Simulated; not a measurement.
# SiC (P6_3mc): Si_i (6-fold void), q = +3

Wanted: the geometry of Si_i (6-fold void) at charge +3 in SiC (P6_3mc), and the states that it brings. We take a cell of 108 host atoms with 1 Si put in.

Program: an electronic-structure code. Level of theory: plane-wave PAW DFT, r2SCAN; relaxation and single points of a defect supercell at fixed charge in a uniform background. Results are calculated unless marked as measured.

## Step 1: Starting point

The cell holds 109 atoms: 55 Si and 54 C. Its edges and angles: a = 9.236 Å, b = 9.236 Å, c = 15.108 Å, α = 90.0°, β = 90.0°, γ = 120.0°. It derives from SiC (space group P6_3mc). Nearest the centre at fractional (0.111, 0.222, 0.437): Si109 at 0.00 Å, Si5 at 2.01 Å, Si53 at 2.01 Å, Si17 at 2.01 Å, C8 at 2.01 Å, C56 at 2.01 Å, C20 at 2.01 Å, Si74 at 2.37 Å. The cell carries charge +3.

The host's dielectric constants go in as inputs: (7.09, 7.09, 7.35) for the electrons alone, (10.43, 10.43, 10.95) with the ions, computed on the host (DFPT, PBEsol, on the r2SCAN cell), and a cell off the functional's own equilibrium shifts the ionic part.

The cell's shortest repeat is 9.2 Å.

The total moment is held at 1 μB.

## Step 2: Relaxation, r2SCAN

Random displacements of about 0.05 Å break the site symmetry at the start, so that the relaxation can reach a distorted minimum if there is one. Forces are taken at one point at (¼, ¼, ¼). The cell holds 3 electrons fewer than the neutral one, with a uniform background that keeps it neutral on the whole. The electron count is odd, so at least one spin is unpaired; this run locks the moment at 1 μB.

Contents of qp3_M1.relax/input.yaml:

```yaml
crystal:
  lattice:
    - [3.07866498, 0.0, 0.0]
    - [-1.53933249, 2.66620208, 0.0]
    - [0.0, 0.0, 15.1078644]
  atoms:
    - { symbol: Si, position: [0.33333333, 0.66666667, 0.8329854] }
    - { symbol: Si, position: [0.66666667, 0.33333333, 0.3329854] }
    - { symbol: Si, position: [0.66666667, 0.33333333, 0.66650102] }
    - { symbol: Si, position: [0.33333333, 0.66666667, 0.16650102] }
    - { symbol: Si, position: [0.0, 0.0, 0.49972248] }
    - { symbol: Si, position: [0.0, 0.0, 0.99972248] }
    - { symbol: C, position: [0.0, 0.0, 0.87436694] }
    - { symbol: C, position: [0.0, 0.0, 0.37436694] }
    - { symbol: C, position: [0.33333333, 0.66666667, 0.70799668] }
    - { symbol: C, position: [0.66666667, 0.33333333, 0.20799668] }
    - { symbol: C, position: [0.66666667, 0.33333333, 0.54152848] }
    - { symbol: C, position: [0.33333333, 0.66666667, 0.04152848] }
  supercell: [3, 3, 1]
  defects:
    - { interstitial: { symbol: Si, position: [0.111111, 0.222222, 0.437048] } }
total_charge: 3
basis:
  ecutwfc: 500
  xc_grid: 2
hamiltonian:
  xc: r2scan
  pseudopotentials: { kind: paw, paw: { folder: soft_1 } }
kpoints:
  mp_grid: { grid: [1, 1, 1], shift: [0.25, 0.25, 0.25] }
magnetization:
  spin_polarized: true
  initial_magnetization: 1
  spin_locking: { lock_magnetization: hard }
scf:
  occupations: { method: fixed }
  max_iter: 80
output:
  forces: true
  charged_corrections:
    epsilon: [7.09, 7.09, 7.35]
    static_epsilon: [10.43, 10.43, 10.95]
relax:
  f_tol: 0.02
  max_steps: 80
  random_displacement: { amplitude: 0.05, seed: 5210 }
checkpoint:
  write: "../qp3_M1.relax.run"
  compress: false
  write_wavefunctions: true
  write_every: 100000
```

Started as:

```bash
$ dft run input.yaml --threads 4 --pin off --max-ram 15073MiB --backend cpu --events-out ev --progress --plain --runs-dir out
```

Numbers of over 12 decimals in the logs are rounded to 6 here.

The program printed:

```text
[... repeated set-up lines and file paths are left out, and long positions are rounded to six places ...]
Warning: This run holds its total moment fixed (magnetization.spin_locking.lock_magnetization: hard) and mixes its density by anderson or broyden (scf.mixing.algorithm, typed or taken by auto). [...]
Engine: dft, aarch64-unknown-linux-gnu
Pseudopotentials: kind: paw
Pseudopotential: Si, paw, valence charge 4, recommended cutoff 500 eV (meta_gga), soft_1/Si.paw
Pseudopotential: C, paw, valence charge 4, recommended cutoff 500 eV (meta_gga), soft_1/C.paw
Functional definition: r2SCAN
  parameter k0 = 0.174
  parameter k1 = 0.065
  parameter a1 = 4.9479
  exchange = r2scan_x(k0 = k0, k1 = k1, a1 = a1)
  correlation = r2scan_c
Crystal: 109 atoms, lattice volume = 1116.095 Å³
Basis set: ecut = 500 eV, 28399 PW (Γ), exchange–correlation on 144×144×240 points (8 copies of the dense FFT grid, shifted against one another)
Bands: 326, of which v1, the nominal top of the filled ones, is band 217 counted from 1 (216 counted from 0)
Symmetry: 1 space group operations
k-points: 1
Non-local potential: Si, projectors of the file, l = 0: 2, l = 1: 2, l = 2: 1
Non-local potential: C, projectors of the file, l = 0: 2, l = 1: 2, l = 2: 1
PAW form: soft (Blöchl's): semilocal exchange-correlation on the pseudo side does not see the compensation charge
PAW frozen core: Si, regenerated for the run's functional (the file was generated under x = pbe(κ = 0.804, μ = 0.219515), c = pbe(β = 0.066725))
PAW frozen core: C, regenerated for the run's functional (the file was generated under x = pbe(κ = 0.804, μ = 0.219515), c = pbe(β = 0.066725))
PAW one-centre angular grid: Si, 302 points (default); XC on 160 Gauss nodes
PAW one-centre angular grid: C, 302 points (default); XC on 219 of its mesh's 2255 points in the sphere
Initial density: superposition of atomic densities (chi_scale 0.1, normalization cell)
Starting moments: Σ|m| = 1 μB on 109 of 109 sites
Initial wavefunctions: pseudopotential atomic-orbital guess
Functional: x = r2scan, c = r2scan; τ floored in thin density (d = 2e-4 eV/Å³)
SCF iter   1: F=—  HF=-48867.443714 eV  |F-HF|=—  |Δ(HF+E_count)|=         —  Δρ=7.31e-2 (↑7.31e-2 ↓7.31e-2)  dr2=3.02e2  dr2_τ=7.49e0  dr2_m=6.10e-2  M=1.000 μB ∫|m|=1.013 μB  β_m=1.20  ethr=3.10e-3  ⟨swp⟩=5.0  Hψ=2230  notcnv=0  defer=210
preconditioner: auto → Resta (q_TF=auto, 2.330 Å⁻¹)  ε∞=3.8  [insulator: Δε(μ)=1.575 eV  Ē_g=13.710 eV  n_scr=244 (ndim 8)  ℏωp=23.1 eV  f_vac=0.000  ε∞_Penn≈3.8]
spin=Collinear: Resta preconditioning applied to the charge; magnetization (m = ρ↑ − ρ↓) channel mixes plain (no charge-response kernel on spin).
SCF iter   2: F=—  HF=-48807.741928 eV  |F-HF|=—  |Δ(HF+E_count)|=    5.97e1  Δρ=4.23e-2 (↑4.23e-2 ↓4.22e-2)  dr2=9.72e1  dr2_τ=4.13e-1  dr2_m=1.10e-3  M=1.000 μB ∫|m|=1.128 μB  β_m=1.20  ethr=3.10e-3  ⟨swp⟩=3.0  Hψ=1124  notcnv=0  defer=213  κ⁻¹=1.0e0(r=1)
SCF iter   3: F=—  HF=-48789.527540 eV  |F-HF|=—  |Δ(HF+E_count)|=    1.82e1  Δρ=1.60e-2 (↑1.59e-2 ↓1.60e-2)  dr2=8.32e0  dr2_τ=3.57e-2  dr2_m=1.48e-3  M=1.000 μB ∫|m|=1.195 μB  β_m=1.20  ethr=3.10e-3  ⟨swp⟩=3.0  Hψ=1119  notcnv=0  defer=212  κ⁻¹=5.9e-2(r=2)
SCF iter   4: F=—  HF=-48790.208596 eV  |F-HF|=—  |Δ(HF+E_count)|=   6.81e-1  Δρ=1.06e-2 (↑1.06e-2 ↓1.06e-2)  dr2=3.06e0  dr2_τ=1.52e-2  dr2_m=1.60e-4  M=1.000 μB ∫|m|=1.177 μB  β_m=1.20  ethr=1.92e-3  ⟨swp⟩=3.5  Hψ=774  notcnv=0  defer=215  κ⁻¹=4.6e-3(r=3)
SCF iter   5: F=—  HF=-48790.698061 eV  |F-HF|=—  |Δ(HF+E_count)|=   4.89e-1  Δρ=1.91e-3 (↑1.83e-3 ↓1.91e-3)  dr2=1.99e-1  dr2_τ=9.18e-4  dr2_m=4.32e-4  M=1.000 μB ∫|m|=1.155 μB  β_m=1.20  ethr=7.06e-4  ⟨swp⟩=4.5  Hψ=890  notcnv=0  defer=215  κ⁻¹=9.2e-5(r=4)
SCF iter   6: F=—  HF=-48790.694662 eV  |F-HF|=—  |Δ(HF+E_count)|=   3.40e-3  Δρ=7.37e-4 (↑7.37e-4 ↓7.31e-4)  dr2=2.31e-2  dr2_τ=3.81e-4  dr2_m=5.07e-4  M=1.000 μB ∫|m|=1.158 μB  β_m=1.20  ethr=4.60e-5  ⟨swp⟩=4.0  Hψ=948  notcnv=0  defer=215  κ⁻¹=4.9e-5(r=5)
SCF iter   7: F=—  HF=-48790.699709 eV  |F-HF|=—  |Δ(HF+E_count)|=   5.05e-3  Δρ=4.28e-4 (↑4.19e-4 ↓4.28e-4)  dr2=5.58e-3  dr2_τ=2.84e-5  dr2_m=2.47e-5  M=1.000 μB ∫|m|=1.154 μB  β_m=1.20  ethr=5.34e-6  ⟨swp⟩=4.0  Hψ=992  notcnv=0  defer=215  κ⁻¹=8.4e-6(r=6)
SCF iter   8: F=—  HF=-48790.700315 eV  |F-HF|=—  |Δ(HF+E_count)|=   6.05e-4  Δρ=2.21e-4 (↑2.21e-4 ↓2.17e-4)  dr2=1.23e-3  dr2_τ=7.67e-6  dr2_m=1.79e-5  M=1.000 μB ∫|m|=1.156 μB  β_m=1.20  ethr=1.29e-6  ⟨swp⟩=3.0  Hψ=885  notcnv=0  defer=215  κ⁻¹=3.8e-6(r=7)
SCF iter   9: F=—  HF=-48790.700938 eV  |F-HF|=—  |Δ(HF+E_count)|=   6.24e-4  Δρ=5.36e-5 (↑5.36e-5 ↓5.32e-5)  dr2=1.16e-4  dr2_τ=6.00e-7  dr2_m=1.47e-6  M=1.000 μB ∫|m|=1.156 μB  β_m=1.20  ethr=2.84e-7  ⟨swp⟩=2.5  Hψ=931  notcnv=0  defer=215  κ⁻¹=5.1e-7(r=8)
SCF iter  10: F=—  HF=-48790.700968 eV  |F-HF|=—  |Δ(HF+E_count)|=   2.97e-5  Δρ=2.14e-5 (↑2.03e-5 ↓2.14e-5)  dr2=1.56e-5  dr2_τ=1.17e-7  dr2_m=3.52e-7  M=1.000 μB ∫|m|=1.155 μB  β_m=1.20  ethr=2.68e-8  ⟨swp⟩=2.0  Hψ=856  notcnv=0  defer=215  κ⁻¹=2.2e-7(r=8)
SCF iter  11: F=—  HF=-48790.700966 eV  |F-HF|=—  |Δ(HF+E_count)|=   1.72e-6  Δρ=1.06e-5 (↑1.05e-5 ↓1.06e-5)  dr2=3.37e-6  dr2_τ=2.39e-8  dr2_m=6.84e-8  M=1.000 μB ∫|m|=1.154 μB  β_m=1.20  ethr=2.31e-9  ⟨swp⟩=4.0  Hψ=1653  notcnv=0  κ⁻¹=4.6e-7(r=8)
SCF iter  12: F=-48790.700966 eV  HF=-48790.700966 eV  |F-HF|=1.76e-7  |Δ(HF+E_count)|=   3.31e-7  Δρ=5.57e-6 (↑5.46e-6 ↓5.57e-6)  dr2=8.92e-7  dr2_τ=6.20e-9  dr2_m=1.15e-8  M=1.000 μB ∫|m|=1.155 μB  ethr=7.79e-10  ⟨swp⟩=3.0  Hψ=1524  notcnv=0
SCF 1 converged in 12 iterations: F = -48790.700966 eV  dr2 = 8.92e-7
  greatest PAW one-centre occupation: 0.811 electrons in one spin orbital (limit 2), on the Si atom at site 108 (counted from 0), in its partial waves of l = 0
relax step   1: F+E_penalty+E_count = -48790.70096605 eV  Δ(F+E_penalty+E_count) = +0.000e0 eV  max|allowed force component| = 1.012e1 eV/Å  Δτ_max = 0.0000 Å  (12 SCF iters, dr2 threshold 1.00e-5 eV, accepted)
[... the SCF cycles and remarks between the steps are left out from here to the last step ...]
relax step   2: F+E_penalty+E_count = -48798.10510375 eV  Δ(F+E_penalty+E_count) = -7.404e0 eV  max|allowed force component| = 2.747e0 eV/Å  Δτ_max = 0.1801 Å  (8 SCF iters, dr2 threshold 1.00e-4 eV, accepted)
relax step   3: F+E_penalty+E_count = -48799.83817306 eV  Δ(F+E_penalty+E_count) = -1.733e0 eV  max|allowed force component| = 8.882e-1 eV/Å  Δτ_max = 0.2000 Å  (8 SCF iters, dr2 threshold 1.00e-4 eV, accepted)
[...]
SCF iter   5: F=—  HF=-48800.043463 eV  |F-HF|=—  |Δ(HF+E_count)|=   4.44e-4  Δρ=6.23e-5 (↑6.13e-5 ↓6.23e-5)  dr2=9.06e-5  dr2_τ=1.13e-6  dr2_m=1.25e-6  M=1.000 μB ∫|m|=1.164 μB  β_m=1.20  ethr=2.55e-7  ⟨swp⟩=2.0  Hψ=878  notcnv=0  defer=213  κ⁻¹=2.8e-4(r=4)
SCF iter   6: F=—  HF=-48800.043052 eV  |F-HF|=—  |Δ(HF+E_count)|=   4.11e-4  Δρ=2.01e-5 (↑2.00e-5 ↓2.01e-5)  dr2=1.31e-5  dr2_τ=8.39e-8  dr2_m=1.66e-7  M=1.000 μB ∫|m|=1.165 μB  β_m=1.20  ethr=2.09e-8  ⟨swp⟩=2.0  Hψ=871  notcnv=0  defer=213  κ⁻¹=1.1e-4(r=5)
SCF iter   7: F=—  HF=-48800.043061 eV  |F-HF|=—  |Δ(HF+E_count)|=   8.99e-6  Δρ=8.41e-6 (↑8.39e-6 ↓8.41e-6)  dr2=1.98e-6  dr2_τ=1.47e-8  dr2_m=3.33e-8  M=1.000 μB ∫|m|=1.165 μB  β_m=1.20  ethr=3.03e-9  ⟨swp⟩=2.5  Hψ=878  notcnv=0  defer=213  κ⁻¹=9.3e-6(r=6)
SCF iter   8: F=—  HF=-48800.043063 eV  |F-HF|=—  |Δ(HF+E_count)|=   2.05e-6  Δρ=4.56e-6 (↑4.53e-6 ↓4.56e-6)  dr2=4.13e-7  dr2_τ=3.55e-9  dr2_m=8.24e-9  M=1.000 μB ∫|m|=1.165 μB  β_m=1.20  ethr=4.58e-10  ⟨swp⟩=2.5  Hψ=878  notcnv=0  defer=213  κ⁻¹=2.6e-6(r=7)
SCF iter   9: F=—  HF=-48800.043063 eV  |F-HF|=—  |Δ(HF+E_count)|=   4.32e-7  Δρ=2.25e-6 (↑2.25e-6 ↓2.24e-6)  dr2=1.20e-7  dr2_τ=8.76e-10  dr2_m=1.06e-9  M=1.000 μB ∫|m|=1.165 μB  β_m=1.20  ethr=2.31e-11  ⟨swp⟩=5.0  Hψ=1959  notcnv=0  κ⁻¹=5.5e-7(r=8)
SCF iter  10: F=—  HF=-48800.043063 eV  |F-HF|=—  |Δ(HF+E_count)|=   1.41e-7  Δρ=5.99e-7 (↑5.99e-7 ↓5.90e-7)  dr2=1.06e-8  dr2_τ=9.13e-11  dr2_m=4.86e-10  M=1.000 μB ∫|m|=1.165 μB  β_m=1.20  ethr=2.31e-11  ⟨swp⟩=3.5  Hψ=1527  notcnv=0  κ⁻¹=1.5e-7(r=8)
SCF iter  11: F=-48800.043063 eV  HF=-48800.043063 eV  |F-HF|=7.13e-10  |Δ(HF+E_count)|=   9.94e-9  Δρ=2.51e-7 (↑2.49e-7 ↓2.51e-7)  dr2=2.54e-9  dr2_τ=1.23e-11  dr2_m=3.29e-11  M=1.000 μB ∫|m|=1.165 μB  ethr=2.46e-12  ⟨swp⟩=3.5  Hψ=1527  notcnv=0
SCF 7 converged in 11 iterations: F = -48800.043063 eV  dr2 = 2.54e-9
relax step   7: F+E_penalty+E_count = -48800.04306340 eV  Δ(F+E_penalty+E_count) = -3.618e-3 eV  max|allowed force component| = 1.164e-2 eV/Å  Δτ_max = 0.0084 Å  (11 SCF iters, accepted)
NSCF: frozen V_eff on 1 k-points
the band table was solved once a step of the walk had ended and its energy, with any forces and stress, was formed, with the checks that follow a solve (3464 applications of the Hamiltonian). They found nothing against the state; [...]
iter 1 solved again at ethr=1.00e-12 eV; its pass at ethr=3.10e-3 eV (dr2=2.54e-9 eV) is discarded
SCF iter   1: F=—  HF=-48800.043063 eV  |F-HF|=—  |Δ(HF+E_count)|=         —  Δρ=2.52e-7 (↑2.49e-7 ↓2.52e-7)  dr2=2.54e-9  dr2_τ=1.23e-11  dr2_m=3.31e-11  M=1.000 μB ∫|m|=1.165 μB  β_m=1.20  ethr=1.00e-12  ⟨swp⟩=2.5  Hψ=2199  notcnv=0
SCF iter   2: F=-48800.043063 eV  HF=-48800.043063 eV  |F-HF|=7.57e-10  |Δ(HF+E_count)|=  5.46e-10  Δρ=1.82e-7 (↑1.82e-7 ↓1.82e-7)  dr2=1.28e-9  dr2_τ=4.66e-12  dr2_m=2.47e-12  M=1.000 μB ∫|m|=1.165 μB  ethr=1.00e-12  ⟨swp⟩=2.0  Hψ=1051  notcnv=0
SCF 8 converged in 2 iterations: F = -48800.043063 eV  dr2 = 1.28e-9
NSCF: frozen V_eff on 1 k-points
the band table was solved once a step of the walk had ended and its energy, with any forces and stress, was formed, with the checks that follow a solve (2139 applications of the Hamiltonian). They found nothing against the state; [...]
SCF converged after 2 iterations
Stability not checked: this state was not tested for a lower state beside it, because the mixer in use, unlike msr1, does not test its closes by its own steps (another_mixer; see scf.mixing.algorithm and scf.lower_state_search)
Magnetization: 1.0000 μB (217.0000 up, 216.0000 down)
Absolute magnetization: 1.1673 μB (∫|ρ↑−ρ↓|, with the PAW one-centre terms)
Spin contamination: 0.0043 ħ² per cell (⟨S²⟩ above its minimum at these occupations)
Per-site moments (μB) at R_I (Å): [(8.00083952993454e-5, 0.773849), (0.000352612, 0.745616), (0.00253244, 0.772206), [... 106 left out ...]
Free energy (F): -48800.043063 eV
Harris-Foulkes:  -48800.043063 eV  (|F-HF|=7.57e-10)
Internal energy: -48800.043063 eV  (E = F + TS)
E sigma→0 (E₀):  -48800.043063 eV
Fermi energy:    10.208708 (↑ 10.208708, ↓ 9.402173) eV
--- Per-component energies (eV) ---
  E_band       = 1411.614810
  E_kinetic    = 7225.523627
  E_local      = -5102.663902  (includes V_loc(G=0)·N_el)
  E_nonlocal   = 2393.714764
  E_hartree    = 1742.128033
  E_xc         = -5507.841721
  E_vxc        = -6381.436461  (∫ρ·V_xc dr)
  E_paw        = -33990.665958  (= ΣΔE_a)
  E_vpaw       = -504.312728  (= ΣTr[D̂ρ^β])
  E_aug_tail   = 0.000816  (compensation charges beyond the density's cutoff)
  E_vtau       = 296.532491  (kinetic-family band-sum trace: ∫τ·v_τ [+ j·A + Jᵃ·Aᵃ] dr)
  E_ewald      = -15554.697112
  E_core_change = -5.541610  (= ΣΔE_core)
  E_smearing   = -0.000000  (= −TS)
  E_closure    = 0.000000  (closes the sum)
  E_deformation_potential = 54.919618  (in the stress; not in F)
  Σ components = -48800.043063   (vs F -48800.043063, Δ=0.00e0)
--- Forces (eV/Å), atoms counted from 1 ---
  atom   1  Si     0.00026722     0.00008456    -0.00482795
  atom   2  Si     0.00563663    -0.00382976    -0.00193720
  [... 2 atoms left out ...]
  atom   5  Si     0.00077543    -0.00134724    -0.00106703
  [... 2 atoms left out ...]
  atom   8  C      0.00242904    -0.00342767    -0.00825490
  [... 5 atoms left out ...]
  atom  14  Si    -0.00066758    -0.00388590     0.00185375
  [... 2 atoms left out ...]
  atom  17  Si    -0.00241468     0.00024212     0.00132054
  [... 2 atoms left out ...]
  atom  20  C     -0.00928800     0.00557128    -0.01014569
  [... 32 atoms left out ...]
  atom  53  Si     0.00376669    -0.00111057    -0.00427950
  [... 2 atoms left out ...]
  atom  56  C      0.00684658     0.00266506    -0.00475099
  [... 17 atoms left out ...]
  atom  74  Si     0.00412291     0.00238348     0.00247023
  [... 34 atoms left out ...]
  atom 109  Si    -0.00583141     0.00051905    -0.00091263
  max |Σ_I F_I| component: 1.55e-2 eV/Å
--- Charged-cell corrections in eV (Makov–Payne, q = +3.000 e, ε = [10.430, 10.430, 10.950]) ---
  F (periodic)     = -48800.043063  (uncorrected; the corrections below are reported, never added to it)
  E_corr1          = +1.498704  (monopole, q²α_M/2ε̄L, of the cell on which ε is isotropic)
  F Makov-Payne    = -48798.544359  (F + E_corr1; no measured alignment; for a localised charge, not one spread in a band: unchecked)
  no potential alignment in this run, which stands beside a crystal: run the host's input off dft write-host-input, and read the two finished runs by dft place-levels (neither reads a slab, a wire or a sheet, whose cell leaves a vacuum)
--- Band table (eV) ---
  k-point 0 ↑: bands = ["-7.5957", "-6.3081", "-6.0181", "-5.9582", [... 318 left out ...] "18.2320", "18.2852", "18.3136", "18.3457"]
  k-point 0 ↓: bands = ["-7.4850", "-6.2906", "-6.0017", "-5.9442", [... 318 left out ...] "18.2500", "18.2971", "18.3247", "18.3551"]
--- Relaxed structure (7 steps of the walk, 6 accepted, 0 SCFs on fresh bases) ---
  F+E_penalty+E_count = -48800.04306340 eV   max|allowed force component| = 1.164e-2 eV/Å
  atoms:
    - { symbol: Si, position: [0.111413, 0.221990, 0.834252] }
    - { symbol: Si, position: [0.231501, 0.101827, 0.323510] }
    [... 2 atoms left out ...]
    - { symbol: Si, position: [-0.004423, -0.006865, 0.510574] }
    [... 2 atoms left out ...]
    - { symbol: C, position: [0.001247, 0.005035, 0.373709] }
    [... 5 atoms left out ...]
    - { symbol: Si, position: [0.232436, 0.465972, 0.323406] }
    [... 2 atoms left out ...]
    - { symbol: Si, position: [-0.004165, 0.337751, 0.510769] }
    [... 2 atoms left out ...]
    - { symbol: C, position: [0.001564, 0.331899, 0.373915] }
    [... 32 atoms left out ...]
    - { symbol: Si, position: [0.340407, 0.338042, 0.510610] }
    [... 2 atoms left out ...]
    - { symbol: C, position: [0.328326, 0.332140, 0.373664] }
    [... 17 atoms left out ...]
    - { symbol: Si, position: [0.867445, 0.100977, 0.323408] }
    [... 34 atoms left out ...]
    - { symbol: Si, position: [0.110351, 0.223135, 0.413291] }
```

It took 8.8 min on 4 threads of Arm Neoverse V2, shared host; peak memory 5.3 GiB.

The steps of the relaxation:

```csv
step,energy less that of the first step (eV),largest force component (eV/Å)
1,0.0000,10.1218
2,-7.4041,2.7471
3,-9.1372,0.8882
4,-9.3377,0.1254
5,-9.3385,0.1013
6,-9.2677,0.2203
7,-9.3421,0.0116
```

Relaxation step 6 was tried and not accepted.

The atoms that moved most (Å, from the sites as typed, ahead of the random displacement, the mean shift of all atoms taken out):

```csv
atom,dx,dy,dz,length
Si109,-0.009,0.005,-0.358,0.358
Si74,-0.149,-0.083,-0.144,0.223
Si14,-0.003,0.170,-0.144,0.223
Si2,0.131,-0.076,-0.142,0.208
Si17,-0.057,0.033,0.168,0.180
Si53,0.046,0.036,0.165,0.175
Si5,-0.007,-0.057,0.165,0.175
Si15,0.001,0.009,0.064,0.065
```

The largest force component ends at 0.0116 eV/Å, within the tolerance of 0.02 eV/Å. The energy fell by 9.34 eV, counted from the randomly displaced start.

Neighbours of Si109 at the end:

```csv
atom,distance (Å)
C20,1.839
C56,1.843
C8,1.844
Si17,2.351
Si5,2.355
Si53,2.355
Si2,2.367
Si14,2.370
Si74,2.370
```

[end of part 1 of 2]

[Logs are printed without paths, hosts, clocks, repeated set-up lines and the standing remarks that a program may print on its own settings, such as how far it seeks lower states.]

[Hosts, paths, dates, database ids (printed as entryN), source tags and the programs' standing remarks are cut or masked in the printed files.]

[A defect's name tells the site on which it was built; relaxed atoms can leave that site.]

[For some hosts the program warned that the k-mesh of the response run may be too coarse for force constants and the static dielectric constant; such warnings are not shown here.]
